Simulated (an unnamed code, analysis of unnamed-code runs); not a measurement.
# V_O (F centre) in CaO (Fm-3m), charge +1, part 2 of 2

One charge state (+1) of a vacancy in CaO (Fm-3m), run in a cell of 64 host atoms with 1 O taken out.

unnamed code; plane-wave PAW DFT, PBEsol; relaxation and single points of a defect supercell at fixed charge in a uniform background.

So far: The structure; Geometry, PBEsol.

**3. Levels and charges at this geometry**

Level of this step: plane-wave PAW DFT, PBEsol; single point of a charged defect supercell on the structure relaxed with PBEsol (unnamed code).

This run also reports how far each state near the gap is spread, and the spin density at the nuclei.

qp1_M1.point/input.yaml

```yaml
crystal:
  checkpoint: "../qp1_M1.relax_smeared.run"
  host: checkpoint
total_charge: 1
basis:
  ecutwfc: 420
  xc_grid: 2
hamiltonian:
  xc: pbesol
kpoints:
  mp_grid: { grid: [1, 1, 1] }
magnetization:
  spin_polarized: true
  initial_magnetization: 1
  spin_locking: { lock_magnetization: hard }
scf:
  occupations: { method: fermi_dirac, width: 0.01 }
  max_iter: 100
output:
  forces: true
  eigenvalues: true
  charged_corrections:
    epsilon: 3.86
    static_epsilon: 15.75
    defect_position: [0.25, 0.5, 0.5]
  eigenstates: { localisation: true }
  populations: true
  efg: {}
  band_densities: [{ bands: [v1, v1] }, { bands: [c1, c1] }]
  write_density: true
  write_potential: true
  volumetric_format: npy
checkpoint:
  read: "../qp1_M1.relax_smeared.run"
  write: "../qp1_M1.point.run"
  compress: false
  write_wavefunctions: false
  write_every: 100000
```

The run is started by

```sh
dft run input.yaml --threads 4 --pin off --max-ram 7536MiB --backend cpu --events-out ev --progress --plain --runs-dir out
```

Numbers of over 12 decimals in the logs are rounded to 6 here.

What it wrote:

```text
[...]
Warning: at least one further symmetry operation maps every atom of the structure, as the run holds it, onto an atom to within 2.02e-5 (fractional), and is not used: no operation is sought that the atoms, as the run holds them, miss by more than 2.00e-5, [...]
crystal.checkpoint: the structure is that of <dir>, a `relax` run, at its step 5: its result, under pbesol at a charge of 1 e; 63 atoms read, 0 with a starting moment; crystal.structure_sha256 for this input is
[...]
Crystal: 63 atoms, lattice volume = 866.941 Å³
Basis set: ecut = 420 eV, 16879 PW (Γ), exchange–correlation on 128×128×128 points (8 copies of the dense FFT grid, shifted against one another)
Bands: 316, of which v1, the nominal top of the filled ones, is band 253 counted from 1 (252 counted from 0)
Symmetry: 1 space group operations
[...]
k-points: 1
[...]
Starting moments: Σ|m| = 1 μB on 63 of 63 sites; this step starts from the density that it was given
[...]
SCF iter   1: F=—  HF=-74902.394424 eV  |F-HF|=—  |Δ(HF+E_count)|=         —  Δρ=7.44e-7 (↑7.30e-7 ↓7.44e-7)  dr2=1.39e-8  dr2_m=3.69e-11  M=1.000 μB ∫|m|=1.035 μB  β_m=0.30  ethr=8.78e-12  ⟨swp⟩=3.0  Hψ=1556  notcnv=0
[...]
SCF iter   2: F=-74902.394424 eV  HF=-74902.394424 eV  |F-HF|=4.22e-9  |Δ(HF+E_count)|=   2.58e-9  Δρ=5.13e-7 (↑5.02e-7 ↓5.13e-7)  dr2=6.74e-9  dr2_m=2.06e-11  M=1.000 μB ∫|m|=1.035 μB  ethr=2.76e-12  ⟨swp⟩=6.0  Hψ=2642  notcnv=0
SCF 1 converged in 2 iterations: F = -74902.394424 eV  dr2 = 6.74e-9
[...]
SCF converged after 2 iterations
Magnetization: 1.0000 μB (253.0000 up, 252.0000 down)
Absolute magnetization: 1.0383 μB (∫|ρ↑−ρ↓|, with the PAW one-centre terms)
[...]
Per-site moments (μB) at R_I (Å): [(2.71529761083125e-5, 0.978592), (2.8501797660442116e-5, 0.982432), (0.000459158, 0.972264), [... 60 left out ...]
Free energy (F): -74902.394424 eV
[...]
Internal energy: -74902.394424 eV  (E = F + TS)
E sigma→0 (E₀):  -74902.394424 eV
Fermi energy:    10.148067 (↑ 10.359256, ↓ 9.325886) eV
[...]
--- Forces (eV/Å), atoms counted from 1 ---
  atom   1  Ca     0.00012051     0.00069853    -0.00001548
  atom   2  Ca    -0.00039168     0.00040507    -0.00000214
  [... 9 atoms left out ...]
  atom  12  Ca    -0.00033892    -0.00145273     0.00015358
  [... 6 atoms left out ...]
  atom  19  Ca    -0.00043316     0.00034883    -0.00160517
  [... 4 atoms left out ...]
  atom  24  O      0.00012504    -0.00023498    -0.00003816
  atom  25  Ca    -0.00167545     0.00014219    -0.00011722
  [... 1 atom left out ...]
  atom  27  Ca     0.00046996     0.00055061     0.00169501
  atom  28  Ca    -0.00023144     0.00173570    -0.00000748
  atom  29  O      0.00026356    -0.00041031    -0.00016016
  atom  30  O      0.00037335     0.00001284    -0.00024126
  atom  31  O      0.00027532    -0.00035064    -0.00001901
  [... 24 atoms left out ...]
  atom  56  Ca     0.00168700     0.00020189     0.00064100
  [... 7 atoms left out ...]
  max |Σ_I F_I| component: 1.29e-4 eV/Å
--- PAW observables at the nuclei: V_zz in 10²¹ V/m², potentials from the cell's mean, atoms counted from 1 ---
  [... 22 lines on atoms farther from the defect left out ...]
  atom  12  Ca V_zz =    +3.570803   η = 0.0006   by run symmetry: allowed
            electrostatic potential = -2217.201246 V   contact ρ = 41139.026417 e/Å³   contact ρ_s (e/Å³): all electrons +0.835142, valence +0.857614
  [... 12 lines on atoms farther from the defect left out ...]
  atom  19  Ca V_zz =    +3.570971   η = 0.0001   by run symmetry: allowed
[...]
atom  24  O  V_zz =    +0.552722   η = 0.6629   by run symmetry: allowed
[...]
atom  25  Ca V_zz =    +3.571406   η = 0.0003   by run symmetry: allowed
[...]
atom  27  Ca V_zz =    +3.571752   η = 0.0001   by run symmetry: allowed
[...]
atom  28  Ca V_zz =    +3.572444   η = 0.0004   by run symmetry: allowed
[...]
atom  29  O  V_zz =    +0.552645   η = 0.6630   by run symmetry: allowed
[...]
atom  30  O  V_zz =    +0.552640   η = 0.6626   by run symmetry: allowed
[...]
atom  31  O  V_zz =    +0.552359   η = 0.6623   by run symmetry: allowed
[...]
atom  56  Ca V_zz =    +3.571289   η = 0.0004   by run symmetry: allowed
[...]
--- Charged-cell corrections in eV (Makov–Payne, q = +1.000 e, ε = 3.860 of the electrons, 15.750 with the ions) ---
[...]
E_corr1          = +0.555021  (monopole, q²α_M/2εL)
  F Makov-Payne    = n/a  (the rows are of the electrons' constant alone; dft place-levels tells what screens the charge)
[...]
--- Band table (eV) ---
[...]
--- Löwdin populations: 63 sites ---
  site symbol       q [e]    m [muB]
     0     Ca      8.3510     0.0014
     1     Ca      8.3513     0.0008
  [... 9 atoms left out ...]
    11     Ca      8.4122     0.0908
  [... 6 atoms left out ...]
    18     Ca      8.4122     0.0908
  [... 4 atoms left out ...]
    23      O      7.3250     0.0061
    24     Ca      8.4122     0.0908
  [... 1 atom left out ...]
    26     Ca      8.4122     0.0908
    27     Ca      8.4122     0.0908
    28      O      7.3250     0.0061
    29      O      7.3250     0.0061
    30      O      7.3250     0.0061
  [... 24 atoms left out ...]
    55     Ca      8.4122     0.0908
  [... 7 atoms left out ...]
  spilling = 0.020597 (of n_electrons = 505.000000)
--- Band densities, each state counted as filled ---
  window                                       electrons  max residual (eV)  cut levels
  bands: [v1, v1]                    1.000000 + 1.000000             7.5e-5           0
  bands: [c1, c1]                    1.000000 + 1.000000             7.0e-6           2
```

The job ended after 20 s (4 threads of AMD EPYC 7R43, shared host; peak memory 1.6 GiB).

States next to the filling edge at the first k-point, on the run's own zero (eigenstates.tsv). The participation number counts the atoms that a state is spread over, of 63; bands count from 0.

```
spin  band  energy (eV)  occupation  participation  largest share on  share
down   246        7.545        1.00           23.1               O22   0.06
down   247        7.545        1.00           24.0                O6   0.06
down   248        7.545        1.00           22.6                O6   0.06
down   249        7.783        1.00           29.6                O6   0.04
down   250        7.783        1.00           29.2                O5   0.05
down   251        7.783        1.00           28.9               O39   0.05
down   252       10.858        0.00            9.7              Ca12   0.13
down   253       11.311        0.00           54.2              Ca43   0.02
down   254       11.311        0.00           54.2              Ca17   0.02
down   255       11.311        0.00           54.2               Ca4   0.02
down   256       12.383        0.00           37.3               Ca3   0.05
  up   247        7.543        1.00           24.0                O6   0.06
  up   248        7.544        1.00           22.6                O6   0.06
  up   249        7.781        1.00           29.5                O6   0.05
  up   250        7.781        1.00           29.0                O5   0.05
  up   251        7.781        1.00           28.8               O39   0.05
  up   252        9.438        1.00            8.8              Ca12   0.14
  up   253       11.292        0.00           54.3               Ca9   0.02
  up   254       11.292        0.00           54.2              Ca50   0.02
  up   255       11.292        0.00           54.2               Ca3   0.02
  up   256       12.354        0.00           37.8              Ca50   0.04
  up   257       12.354        0.00           30.3              Ca43   0.05
```

Under PBEsol at the zone centre alone, the highest filled state is spin up, spread over 9 of 63 atoms, and the lowest empty one, 1.42 eV above it, is spin down, spread over 10 of 63 atoms.

Löwdin populations of the atoms near the centre, and their excess over far atoms of the same element, which can also hold differences between inequivalent host sites (the log counts sites from 0):

```csv
atom,distance from the centre (Å),electrons,excess
Ca28,2.50,8.412,0.062
Ca25,2.50,8.412,0.062
Ca27,2.50,8.412,0.062
Ca19,2.51,8.412,0.062
Ca56,2.51,8.412,0.062
Ca12,2.51,8.412,0.062
O30,3.34,7.325,0.002
O31,3.34,7.325,0.002
```

The atoms' spheres hold 0.14 of the 1 μB, none over 0.03 μB.

Contact couplings A = (2/3) μ0 ge μB gN μN ρs / (2S h), for each element's most abundant magnetic isotope:

```csv
atom,isotope,distance from the centre (Å),contact spin density (e/Å³),A (MHz)
Ca28,43Ca,2.50,0.835,-37.3
Ca25,43Ca,2.50,0.835,-37.3
Ca27,43Ca,2.50,0.835,-37.3
Ca19,43Ca,2.51,0.835,-37.3
Ca56,43Ca,2.51,0.835,-37.3
Ca12,43Ca,2.51,0.835,-37.3
O15,17O,4.76,0.121,-10.8
O23,17O,4.77,0.121,-10.8
O62,17O,4.76,0.121,-10.8
O8,17O,3.35,0.0656,-5.9
```

Spin density in the ac plane at fractional y = 0.500, through the centre, with atoms of Ca and O within 0.45 Å of it.

Ten even steps from '0' (-0.006 e/Å³) to '9' (0.072 e/Å³), each cell a mean:
```
000000000000000000000000000
000000000000000000000000000
000000110000000000000000000
000001221000000000000000000
000001221000000000000000000
110001221100110000000000000
110001111000110000000000000
000111221110000000000000000
001234554321000000000000000
001356776531000000000000000
112468998642111110000000111
202579999753022321000001232
212578998752021221000001221
102457887642011000000000001
001245665421000000000000000
001123333211000000000000000
110001001000010000000000000
110001221000110000000000000
000001111000000000000000000
000001331000000000000000000
000001111000000000000000000
000000000000000000000000000
000000000000000000000000000
000000000000000000000000000
```
Columns run along a (9.5 Å), rows up along c (9.5 Å). Atoms in or near the plane, at fractional coordinates: Ca at (0.00, 0.00), Ca at (0.25, 0.24), O at (0.00, 0.25), O at (0.25, 0.00), Ca at (0.99, 0.50), Ca at (0.25, 0.76), O at (0.00, 0.75), Ca at (0.50, 0.00), Ca at (0.75, 0.25), O at (0.50, 0.25), O at (0.75, 0.00), Ca at (0.51, 0.50), Ca at (0.75, 0.75), O at (0.50, 0.75) and more.

Valence density in the ac plane at fractional y = 0.500, through the centre, with atoms of Ca and O within 0.45 Å of it. It is the smooth field of the valence electrons, not physical close to the nuclei.

Values in e/Å³, 13 rows by 16 columns, each cell a mean:
```
3.4 0.7 0.3 2.1 3.0 0.6 0.3 2.4 3.6 0.9 0.3 2.1 3.0 0.6 0.4 2.7
0.4 0.1 0.1 0.4 0.6 0.2 0.1 0.3 0.4 0.1 0.1 0.3 0.4 0.2 0.1 0.3
3.0 0.6 0.4 3.3 4.4 1.0 0.3 2.1 2.9 0.5 0.4 2.8 3.8 0.8 0.3 1.9
4.6 0.9 0.4 2.9 4.0 0.9 0.4 3.2 4.4 0.7 0.4 3.4 4.6 1.0 0.4 2.9
0.5 0.2 0.1 0.2 0.3 0.1 0.1 0.4 0.5 0.2 0.1 0.4 0.5 0.2 0.1 0.4
2.0 0.3 0.1 0.1 0.1 0.1 0.1 1.3 2.5 0.8 0.2 1.3 1.8 0.4 0.4 2.1
4.8 0.7 0.1 0.1 0.1 0.1 0.3 3.2 5.9 2.0 0.5 3.6 5.3 0.9 0.9 5.0
1.0 0.2 0.1 0.1 0.1 0.1 0.1 0.7 1.3 0.4 0.2 0.7 0.9 0.3 0.2 1.1
1.0 0.3 0.1 0.6 0.8 0.2 0.2 0.8 1.0 0.3 0.1 0.8 1.1 0.3 0.2 0.7
5.5 1.0 0.5 3.8 5.1 1.2 0.5 3.8 5.2 0.8 0.5 4.1 5.4 1.2 0.4 3.5
1.7 0.4 0.3 2.2 3.0 0.7 0.2 1.2 1.6 0.4 0.2 1.7 2.4 0.5 0.2 1.1
0.6 0.2 0.1 0.4 0.6 0.2 0.1 0.5 0.7 0.2 0.1 0.4 0.5 0.2 0.1 0.5
4.7 1.0 0.4 3.1 4.5 0.8 0.4 3.4 4.9 1.2 0.4 3.1 4.5 0.8 0.5 3.8
```
Columns run along a (9.5 Å), rows up along c (9.5 Å). Atoms in or near the plane, at fractional coordinates: Ca at (0.00, 0.00), Ca at (0.25, 0.24), O at (0.00, 0.25), O at (0.25, 0.00), Ca at (0.99, 0.50), Ca at (0.25, 0.76), O at (0.00, 0.75), Ca at (0.50, 0.00), Ca at (0.75, 0.25), O at (0.50, 0.25), O at (0.75, 0.00), Ca at (0.51, 0.50), Ca at (0.75, 0.75), O at (0.50, 0.75) and more.

Electrostatic potential energy in the ac plane at fractional y = 0.500, through the centre, with atoms of Ca and O within 0.45 Å of it. With pseudopotentials it is smooth inside the atoms' cores, unlike the true potential.

Values in eV, 13 rows by 16 columns, each cell a mean:
```
-34  -3  10  -8 -17   8   4 -25 -35  -6  10  -8 -17   8   3 -28
  6   9   9   4   2   8  10   7   6   9  10   6   5   9  10   7
-17   8   2 -33 -42  -8  10  -8 -16   9   3 -28 -37  -6  10  -6
-30   5   3 -30 -39  -6  10 -19 -29   6   2 -34 -43  -8  10 -17
  7  11   9   5   3   8  11   9   7  10   9   3   1   7  10   8
-19   3  10  11  11  11   7 -11 -25  -5  10   0  -6  10   3 -21
-46  -5  10  12  12  11   4 -33 -53 -21   8 -23 -36   3  -6 -48
 -7   6  10  11  11  11   8  -2 -11   1  10   7   4  11   6  -8
  2  11   8  -1  -5   6  11   6   2  11   8  -5  -9   4  11   6
-37   3   1 -38 -48 -10   9 -25 -35   5   1 -41 -50 -11  10 -22
 -4  10   4 -23 -31  -3  10   1  -4  11   5 -17 -24  -1  10   2
  0   7  10   7   5  10   9   2  -1   7  10   8   7  10   9   1
-44  -8  10 -18 -30   6   2 -34 -46 -11   9 -18 -29   6   1 -37
```
Columns run along a (9.5 Å; values clipped at the 3rd and 97th percentile), rows up along c (9.5 Å). Atoms in or near the plane, at fractional coordinates: Ca at (0.00, 0.00), Ca at (0.25, 0.24), O at (0.00, 0.25), O at (0.25, 0.00), Ca at (0.99, 0.50), Ca at (0.25, 0.76), O at (0.00, 0.75), Ca at (0.50, 0.00), Ca at (0.75, 0.25), O at (0.50, 0.25), O at (0.75, 0.00), Ca at (0.51, 0.50), Ca at (0.75, 0.75), O at (0.50, 0.75) and more.

From the caveats of place-levels on the PBEsol run of this state at the zone centre alone, each cut to its opening words:

- charge +1 (1 μB): its only k-point is the zone centre, where a defect's energies can be off by tenths of an eV or more
- charge +1 (1 μB): flagged: stability check not made

**4. Results**

| Quantity | Value |
| --- | --- |
| charge | +1 |
| total moment | 1.00 μB, locked in the input |
| energy gained in the first finished relaxation of this state as set up | 1.23 eV, from the randomly displaced start |
| largest displacement from the ideal sites | 0.12 Å |
| atoms nearest to the centre | Ca 2.50, Ca 2.50, Ca 2.50, Ca 2.51, Ca 2.51, Ca 2.51 Å |
| highest filled state at the first k-point | spin up, spread over 9 of 63 atoms |
| lowest empty state at the first k-point | 1.42 eV above it, spin down, spread over 10 of 63 atoms |
| largest contact hyperfine coupling | -37 MHz (43Ca, Ca28) |

**Reading.** At charge +1 the cell relaxes by 1.23 eV from its start (a figure that depends in part on that start) in its first finished relaxation; after the last one (PBEsol) atoms stand up to 0.12 Å from the ideal sites; at the first k-point the highest filled state is spread over 9 of 63 atoms and the lowest empty one lies 1.42 eV above it. place-levels (PBEsol) holds charge +1 at 1 μB. The energy fell by 1.229 eV from the randomly displaced start; against the sites as typed, Ca56 ends farthest off, by 0.12 Å, once the mean shift is taken out. Against a neutral run at the same places, place-levels reads the difference in charge as narrow (0.85 Å where it is widest against the cell, wide from 1.65 Å); the carrier so read can be that of either run. Keep in mind: sampling at the zone centre alone can move energies of charged and open-shell states by tenths of an eV or more in cells of this size; PBEsol makes the gap too small and tends to spread out bound carriers.

[Logs are printed without paths, hosts, clocks, repeated set-up lines and the standing remarks that a program may print on its own settings, such as how far it seeks lower states.]

[Hosts, paths, dates, database ids (printed as entryN), source tags and the programs' standing remarks are cut or masked in the printed files.]

[A defect's name tells the site on which it was built; relaxed atoms can leave that site.]

[For some hosts the program warned that the k-mesh of the response run may be too coarse for force constants and the static dielectric constant; such warnings are not shown here.]
